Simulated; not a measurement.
# Bands by layer and vacuum level of the (100) face of CsCl-type AlCo (8-atom slab), part 3 of 4

Wanted: the bands by layer, the work function or ionisation potential, and valence spectra of the (100) face of CsCl-type AlCo (8-atom slab).

DFT, PBE, plane-wave PAW, default files, scalar-relativistic.

So far, work function, upper face (eV): step 3 (relaxation) 3.80.

### Step 4. Layer-resolved bands, DOS and potential (continued)

A(k,E), total, spin up over k along the path and E. Zero: Fermi level.

Ten even steps from '0' (0.1 eV⁻¹) to '9' (10.1 eV⁻¹), each cell a mean:
```
531111110000000010011111110135
111111210010001110000000000122
012121110000000011000000001110
211211001000000012100000021112
112210100111111101221111222321
232211111001110001233444444322
643111112222222222233344333356
456532223689998754445554434544
345798789989998888776666556543
223468997654445567777754554322
333333444332223344456677654333
432346665444444444444444333234
555565433334444443211112233455
655432111111111122321111123566
222100110111111101211001123332
222110001000000011011111233222
121110000100000100012222322221
001111000011111000012332321100
000111000000000000112333210000
000010000000000000011211000000
000011000100000100111000000000
000001000001110000010000000000
```
Columns: k along the path (Å⁻¹) from 0 to 3.80; rows upwards: E (eV) from -7.7 to 2.76.

A(k,E), total, spin dn over k along the path and E. Zero: Fermi level.

Ten even steps from '0' (0.1 eV⁻¹) to '9' (9.3 eV⁻¹), each cell a mean:
```
421211210110000110000110000134
112121110001111010000000001211
122112101000000012100000022211
322221111111111112321122332233
344321112233333222344445434443
654321123333443333345554345556
444333333456665433334433443344
445765555777777766555566555544
223588899877777788888776666432
233345654443334455666665654332
433333455443334444445554333344
543345654444444443322222222245
455554221112221123211112233444
454321101110001111320000123554
222100110011111001211011123322
221110001000000010011112233222
122111000100000100012223332221
001111000011111000012332321000
000111000000000000112333210000
000011001000000000011211000000
000011100100000100111000000000
000001010001110001010000000000
```
Columns: k along the path (Å⁻¹) from 0 to 3.80; rows upwards: E (eV) from -7.7 to 2.76.

A(k,E), top over k along the path and E. Zero: Fermi level.

Ten even steps from '_' (0.04 eV⁻¹) to '@' (4.82 eV⁻¹), each cell a mean:
```
%%++----::::::..__..__________....____________________::==%%
::::::::::::::..____............::__________________..--::::
....::::::--......______________..::______________::--......
::..::----::..__....__________....--::..______..----::..::::
..::----::........................::======--==++++------::..
==----::......::::::::::::::::::::::==++****++==--====----==
====--::::......::----======------::::--====----============
====++==----::::--++##%%@@@@##**==----------======----======
::--==++****##%%@@@@@@%%%%%%@@@@@@%%##**********++++====--::
::----==++##%%%%##**++======++********########**++====----::
++==----==++++++==--::::::::::--======++****++++++==----==++
++++====++**##++====----------======++++==--------------++++
==++******++====----------------====--::....::::--==++**++==
====----::::....::::..........::::::--::..__......----======
::::::..____....__....::::::::..__..::::..__....::------::::
::::::::..______..______________..____..::::::--====::::::::
::::::......______..__________..______..--======--::::::::::
____..........______..........______..::------::::::....____
______..........__________________......::::::::....________
________....__....______________....__........______________
________......____..__________..____......__________________
__________..__..______......______..__..____________________
```
Columns: k along the path (Å⁻¹) from 0 to 3.80; rows upwards: E (eV) from -7.7 to 2.76.

A(k,E), middle over k along the path and E. Zero: Fermi level.

Values in eV⁻¹, 12 rows by 16 columns, each cell a mean:
```
1.84 1.10 1.11 1.27 0.48 0.50 0.41 0.47 0.87 0.35 0.34 0.55 0.50 0.40 0.60 1.85
1.41 1.26 1.26 0.77 0.67 0.45 0.47 0.44 0.70 1.23 0.35 0.28 0.29 0.50 0.91 1.27
1.98 1.66 1.03 0.76 0.67 1.02 1.23 1.15 0.87 1.31 1.94 1.66 1.85 2.37 2.87 2.12
3.68 2.65 1.16 1.01 1.35 2.06 2.70 2.42 1.74 1.53 1.80 2.07 2.23 2.60 2.43 3.66
2.40 4.00 5.41 5.22 5.87 5.80 5.45 5.61 5.74 5.32 4.81 4.68 4.60 3.98 3.80 2.42
2.14 2.33 2.79 3.65 3.47 2.74 2.25 2.45 3.11 3.68 4.36 4.71 4.10 3.47 2.53 2.16
3.02 2.49 3.74 3.90 3.06 2.87 2.86 2.88 3.00 2.51 2.02 1.98 2.31 2.19 1.92 2.94
3.87 3.53 1.82 1.10 0.80 0.89 0.89 0.90 0.93 1.82 1.32 0.74 0.91 1.63 3.50 3.94
1.85 1.47 0.78 0.39 0.68 0.38 0.41 0.37 0.57 0.70 1.20 1.16 1.34 2.15 2.16 1.87
0.61 1.21 0.85 0.58 0.27 0.59 0.61 0.62 0.39 0.38 1.51 1.75 2.15 2.16 1.24 0.59
0.13 0.48 0.91 0.63 0.58 0.20 0.19 0.18 0.40 0.69 0.88 2.32 1.75 0.61 0.19 0.13
0.07 0.10 0.84 0.53 0.45 0.66 0.65 0.67 0.50 0.53 0.91 0.36 0.21 0.12 0.08 0.07
```
Columns: k along the path (Å⁻¹) from 0 to 3.80; rows upwards: E (eV) from -7.7 to 2.76.

A(k,E), bottom over k along the path and E. Zero: Fermi level.

Ten even steps from '0' (0.03 eV⁻¹) to '9' (4.66 eV⁻¹), each cell a mean:
```
321111100100000100012211111133
111111110011111110000110001221
122111111000100001100000123311
322211111111111112222222443223
444321112344444432222223332344
334543234445554444444454434433
543355656666665555677766554345
457766766666666766668997666654
445788778899999887788777777544
233456887655455678876654565332
345544444433333443334456544543
543345554444444443322222333345
665543222222222223211111123456
553211101111111111321100123555
121100010011111001111011223321
011100000000000000011111132110
001110000100000100011123321100
000110000001111000012332210000
000011000000000000011221100000
000011000000000000011100000000
000001100000000000110000000000
000000010001110001010000000000
```
Columns: k along the path (Å⁻¹) from 0 to 3.80; rows upwards: E (eV) from -7.7 to 2.76.

Peaks of A(k,E) at the labelled points: for each region the eleven nearest the zero at most, each over 6 % of that point's highest, and the highest may be left out; weight and spread sum the levels within three half widths or 0.3 eV, so near peaks share levels. Peaks of the spectral function, the first 40 of 103 rows:

```csv
point,weight on,E (eV),A (1/eV),weight near the peak,rms spread of levels (eV)
M,total,-4.72,5.241,6,0.345
M,total,-3.52,12.01,13,0.299
M,total,-2.98,10.2,14,0.404
M,total,-2.42,11.87,10,0.233
M,total,-0.08,12.85,12,0.255
M,total,1.06,7.518,5,0.123
M,total,2.7,11.89,11,0.176
M,top,-4.98,1.837,1.578,0.157
M,top,-4.74,1.781,1.858,0.287
M,top,-3.46,2.526,2.741,0.293
M,top,-3,2.476,3.327,0.424
M,top,-2.38,4.071,3.309,0.304
M,top,-1.76,1.428,1.88,0.413
M,top,-0.62,2.855,2.775,0.273
M,top,0.16,2.319,2.028,0.217
M,top,1.08,1.519,0.826,0.057
M,top,2.74,5.121,4.558,0.164
M,middle,-4.98,1.928,1.358,0.149
M,middle,-4.14,3.208,3.962,0.274
M,middle,-3.74,5.082,4.675,0.257
M,middle,-2.96,3.685,4.426,0.38
M,middle,-2.42,3.851,3.355,0.236
M,middle,-0.96,2.597,2.207,0.224
M,middle,-0.74,2.679,2.92,0.347
M,middle,-0.08,5.592,4.159,0.153
M,middle,1.08,3.183,1.918,0.057
M,middle,2.62,3.845,3.214,0.157
M,bottom,-4.68,0.478,0.325,0.3
M,bottom,-3.5,3.838,3.66,0.267
M,bottom,-2.98,2.998,4.685,0.392
M,bottom,-2.54,3.02,3.183,0.261
M,bottom,-1.26,2.185,2.361,0.325
M,bottom,-1,2.17,3.121,0.379
M,bottom,-0.46,2.953,3.205,0.31
M,bottom,0.36,1.695,2.232,0.382
M,bottom,0.82,2.436,2.406,0.275
Γ,total,-7.52,3.311,2,0.004
Γ,total,-5.7,3.312,2,0.042
Γ,total,-4.16,3.105,2,0.112
Γ,total,-3.02,7.828,10,0.302
```

The DOS has structure finer than the step of the table below, so its rows give means over 0.5 eV, whole bins alone (the curve runs from -12.6 to 2.48 eV). Peaks (eV: height): total -1.32: 20.3; Co 3d -1.32: 18.8; Al 3p -3.33: 2.46, 0.47: 1.43; Al 3s -7.42: 0.679, -6.83: 0.777, -5.83: 0.829, -5.33: 0.917; Co 4s -9.93: 0.285, -8.53: 0.329, -3.33: 0.334, -1.52: 0.356.

* holds the states left over by the projection beside any projected weight of its own. Table of DOS by E, zero at the Fermi level; means over each step; values in states/eV/cell:

```csv
E (eV),total,Co 3d,Al 3p,Al 3s,Co 4s,Co 4p*
-11.5,0,0,0,1.0e-6,1.3e-6,0
-11.0,0.0561,0,0.00466,0.0224,0.0290,1.0e-4
-10.5,0.330,2.8e-4,0.0513,0.124,0.153,9.6e-4
-10.0,0.594,0.00166,0.146,0.215,0.228,0.00296
-9.5,0.642,0.00407,0.206,0.219,0.208,0.00442
-9.0,0.854,0.00915,0.305,0.295,0.237,0.00736
-8.5,1.15,0.0217,0.449,0.398,0.270,0.0120
-8.0,1.03,0.0324,0.435,0.340,0.205,0.0122
-7.5,1.41,0.0596,0.559,0.553,0.223,0.0199
-7.0,1.63,0.110,0.650,0.644,0.199,0.0251
-6.5,1.77,0.187,0.697,0.694,0.163,0.0289
-6.0,2.01,0.348,0.758,0.736,0.137,0.0316
-5.5,2.48,0.636,0.913,0.741,0.160,0.0334
-5.0,2.64,0.866,0.914,0.673,0.152,0.0327
-4.5,2.34,0.827,0.946,0.353,0.181,0.0299
-4.0,3.29,1.35,1.28,0.358,0.247,0.0510
-3.5,5.99,3.27,2.06,0.281,0.302,0.0850
-3.0,8.03,5.47,2.09,0.171,0.151,0.147
-2.5,8.75,6.72,1.69,0.0610,0.0999,0.178
-2.0,9.09,7.80,0.855,0.0470,0.223,0.174
-1.5,17.3,15.8,0.839,0.0669,0.300,0.282
-1.0,15.4,14.1,0.759,0.0698,0.199,0.309
-0.5,6.43,5.28,0.691,0.0802,0.201,0.175
0.0,5.50,4.06,0.975,0.144,0.180,0.139
0.5,5.98,3.94,1.35,0.279,0.251,0.155
1.0,4.03,2.02,1.33,0.276,0.203,0.197
1.5,2.89,1.11,1.18,0.232,0.149,0.215
2.0,1.69,0.468,0.747,0.161,0.106,0.207
```

This run's widths, added to any smearing of the DOS itself: Gaussian 0.45 eV, Lorentzian 0.05 eV plus 0.05 an eV of depth. Table of intensity by binding energy, zero at the Fermi level; values in % of the maximum within 13 eV:

```csv
binding energy (eV),21.2 eV,40.8 eV,1486.7 eV,8047.8 eV
-1.0,0.704,0.722,0.718,1.26
-0.5,1.45,1.53,1.48,2.50
0.0,12.8,14.6,13.4,24.6
0.5,28.3,27.3,31.9,49.0
1.0,76.6,72.3,80.3,82.2
1.5,95.2,96.8,93.8,97.2
2.0,54.7,56.8,53.8,63.0
2.5,46.9,51.5,44.5,48.5
3.0,42.6,48.7,39.5,56.7
3.5,28.2,31.5,27.2,66.9
4.0,16.3,17.6,16.2,61.5
4.5,13.0,14.2,12.6,57.5
5.0,14.1,15.0,13.5,68.6
5.5,12.3,12.8,12.2,71.8
6.0,9.68,9.67,9.97,68.6
6.5,8.07,7.88,8.63,67.7
7.0,6.95,6.72,7.69,66.8
7.5,5.62,5.37,6.55,62.1
8.0,4.23,4.07,5.27,54.1
8.5,3.79,3.56,4.98,54.2
9.0,3.05,2.76,4.23,48.2
9.5,2.41,2.08,3.59,42.7
10.0,1.93,1.57,3.03,37.2
10.5,1.22,0.940,2.01,25.2
11.0,0.612,0.482,0.977,11.8
11.5,-,0.266,0.439,4.71
12.0,-,0.188,0.273,2.64
12.5,-,0.148,0.200,1.79
```

Maxima picked by a test of local sharpness, so broad peaks and shoulders can be missing; peaks within 0.45 eV of a curve's cut are left out. Valence peaks, by row:

```csv
photon energy (eV),binding energy (eV),height (% of the maximum within 13 eV),main shell,its share (%)
21.2,5.05,14.13,Co 3d,48.05
21.2,1.35,100,Co 3d,97.49
40.8,5,15.03,Co 3d,49.72
40.8,2.6,51.77,Co 3d,88.09
40.8,1.4,100,Co 3d,96.98
1487,5.1,13.56,Co 3d,44.57
1487,1.35,100,Co 3d,97.12
8048,8.4,54.71,Co 4s,54.71
8048,5.3,72.67,Al 3s,68.03
8048,3.45,67.14,Co 4s,46.98
8048,1.4,100,Co 3d,62.3
```

From the Fermi level. Planar mean, electrostatic potential against z:

```csv
z (Å),"planar mean, electrostatic potential (eV)"
0,4.11
1,4.38
2,4.49
3,4.49
4,4.48
5,4.47
6,4.26
7,1.85
8,-13.0
9,-6.10
10,-6.78
11,-12.7
12,-5.99
13,-6.92
14,-11.8
15,-5.98
16,-6.66
17,-12.2
18,-6.26
19,-0.762
20,3.26
21,3.72
22,3.77
23,3.78
24,3.78
25,3.87
```

Shapes are the site's partial DOS without matrix elements, which overweights lines from ligand s bands. Table of intensity by emission energy less the core level's binding energy, zero at the Fermi level; read off at these points; values in % of the unpolarised maximum:

```csv
emission energy less the core level's binding energy (eV),Al K-beta,"Al K-beta, E along x","Al K-beta, E along y","Al K-beta, E along z","Al L2,3",Co L-alpha
-12.50,1.23,1.28,1.28,1.11,1.29,0.209
-12.00,1.55,1.62,1.62,1.42,1.82,0.232
-11.50,2.11,2.19,2.19,1.94,3.02,0.261
-11.00,3.24,3.34,3.34,3.03,7.27,0.296
-10.50,5.51,5.69,5.69,5.14,16.5,0.341
-10.00,8.99,9.33,9.33,8.30,26.2,0.401
-9.50,12.8,13.6,13.6,11.2,31.4,0.484
-9.00,17.1,18.1,18.1,15.0,39.4,0.600
-8.50,21.8,23.2,23.2,18.8,49.4,0.767
-8.00,25.4,27.7,27.7,20.8,51.5,0.999
-7.50,29.9,32.9,32.9,23.8,70.6,1.35
-7.00,34.2,38.1,38.1,26.4,83.2,1.89
-6.50,37.9,42.6,42.6,28.6,90.9,2.72
-6.00,42.1,46.3,46.3,33.8,95.8,4.03
-5.50,47.4,49.2,49.2,43.9,96.8,5.93
-5.00,51.2,51.6,51.6,50.3,87.6,7.83
-4.50,56.9,57.3,57.3,56.1,54.2,9.87
-4.00,71.5,72.1,72.1,70.3,49.5,15.0
-3.50,93.8,94.8,94.8,91.8,40.0,25.9
-3.22,99.9,102,102,96.0,34.2,33.4
-3.12,99.8,102,102,95.7,30.6,36.0
-3.00,98.7,101,101,94.8,25.7,39.2
-2.50,83.2,85.5,85.5,78.7,11.3,49.6
-2.00,57.3,55.1,55.1,61.8,8.43,63.7
-1.50,48.7,44.8,44.8,56.3,10.4,94.5
-1.00,43.1,39.6,39.6,49.7,10.5,87.7
-0.50,37.6,29.6,29.6,52.2,12.0,47.8
0.00,24.8,17.6,17.6,34.0,9.23,22.4
0.50,7.38,5.85,5.85,9.18,0.648,7.24
1.00,3.81,3.32,3.32,4.48,0.514,3.73
```

Sums over each group's atoms; left-over states aren't shared out by site. Site centres, by row:

```csv
group,element,shell,occupied states,centre of occupied part (eV),centre up to the window's top (eV)
layer 1,Al,3s,0.9526,-5.899,-4.245
layer 1,Al,3p,2.034,-3.701,-1.997
layer 2,Co,4s,0.5231,-6.328,-5.431
layer 2,Co,3d,8.179,-2.108,-1.767
layer 3,Al,3s,0.8604,-6.441,-5.619
layer 3,Al,3p,2.241,-4.37,-3.274
middle,Co,4s,0.5181,-6.027,-5.268
middle,Co,3d,8.175,-1.961,-1.639
middle,Al,3s,0.8649,-6.371,-5.713
middle,Al,3p,2.247,-4.308,-3.282
other layers,Co,4s,1.137,-4.714,-3.395
other layers,Co,3d,16.14,-1.741,-1.39
other layers,Al,3s,0.9224,-6.067,-5.356
other layers,Al,3p,2.348,-3.959,-2.882
```

Broadened DOS, unweighted empty DOS against E, zero at the Fermi level; read off at these points:

E (eV), broadened DOS, unweighted empty DOS (states/eV/cell) and a bar:
```
    -0.93       0.00 
    -0.82       0.00 
    -0.62       0.01 
    -0.53       0.04 
    -0.42       0.14 #
    -0.23       0.83 ####
    -0.12       1.57 ########
    -0.03       2.55 #############
     0.17       4.60 ########################
     0.28       5.32 ############################
     0.38       5.71 ##############################
     0.47       5.78 ##############################
     0.57       5.60 #############################
     0.68       5.26 ###########################
     0.78       4.87 #########################
     0.97       4.15 ######################
     1.07       3.85 ####################
     1.18       3.58 ###################
     1.38       3.14 ################
     1.48       2.93 ###############
     1.57       2.68 ##############
     1.77       2.13 ###########
     1.88       1.92 ##########
```

The spectra weight each projected shell by its atomic cross section (Dirac–Hartree–Slater) and angular factor, for linear light with the analyser at 10° from the polarisation. Broadening, on top of any smearing of the DOS itself: a Gaussian of 0.45 eV and a Lorentzian of 0.05 eV plus 0.05 times the binding energy (full widths), Fermi edge at 300 K. Each atom is damped by exp[−depth/(λ cos θ)], θ = 75° from the normal, λ from the universal curve. Curves are cut 10 eV under the photon energy, above any shell that the free atom's threshold puts out of reach, or at the lower edge of the window: 11.2 eV at 21.2 eV, 12.7 eV at 40.8 eV, 12.7 eV at 1486.7 eV and 12.7 eV at 8047.8 eV. A star in tables and legends marks shells that hold the states left over by the projection (1.6 % of the filled ones), a stand-in for orbitals that the files don't project on. Dipole terms alone, which is rough above 3 keV; no background, satellites or final-state effects.

Share of each shell in the spectrum's area (%), by photon energy:

```csv
shell,21.2 eV,40.8 eV,1486.7 eV,8047.8 eV
Al 3s,12.4,9.7,12.1,38.0
Al 3p,3.4,9.4,2.1,0.9
Co 4s,1.1,0.6,5.3,40.4
Co 3d,82.2,80.3,80.0,19.9
```

Regions along c: top from 15.9 to 22.0 Å, middle from 10.9 to 15.1 Å, bottom from 4.0 to 10.1 Å.

The largest force component on a free atom is 0.023 eV/Å, so the atoms are at rest for these settings too. At the Fermi level the DOS is 5.46 states/eV a cell, and on the broadened curves Co 3d holds 72 % of the total there.

The run (SCF, states at listed k-points, fields at the nuclei and DOS, PBE, spin-polarised, AlCo, 8 atoms, k-mesh 14×14×1, cutoff 420 eV) took 70 s on 4 threads of Intel Xeon Platinum 8259CL at 2.50GHz (Skylake/Cascade Lake), shared host.

(Part 3 of 4 ends here.)

[Logs are printed without paths, hosts, clocks, repeated set-up lines and the standing remarks that a program may print on its own settings, such as how far it seeks lower states.]

[Hosts, paths, dates, database ids (printed as entryN), source tags and the programs' standing remarks are cut or masked in the printed files.]

[Maps of the electrostatic potential energy from the program leave out the sawtooth potential of an applied field or a dipole correction, so their vacuum need not be flat; work functions include it.]
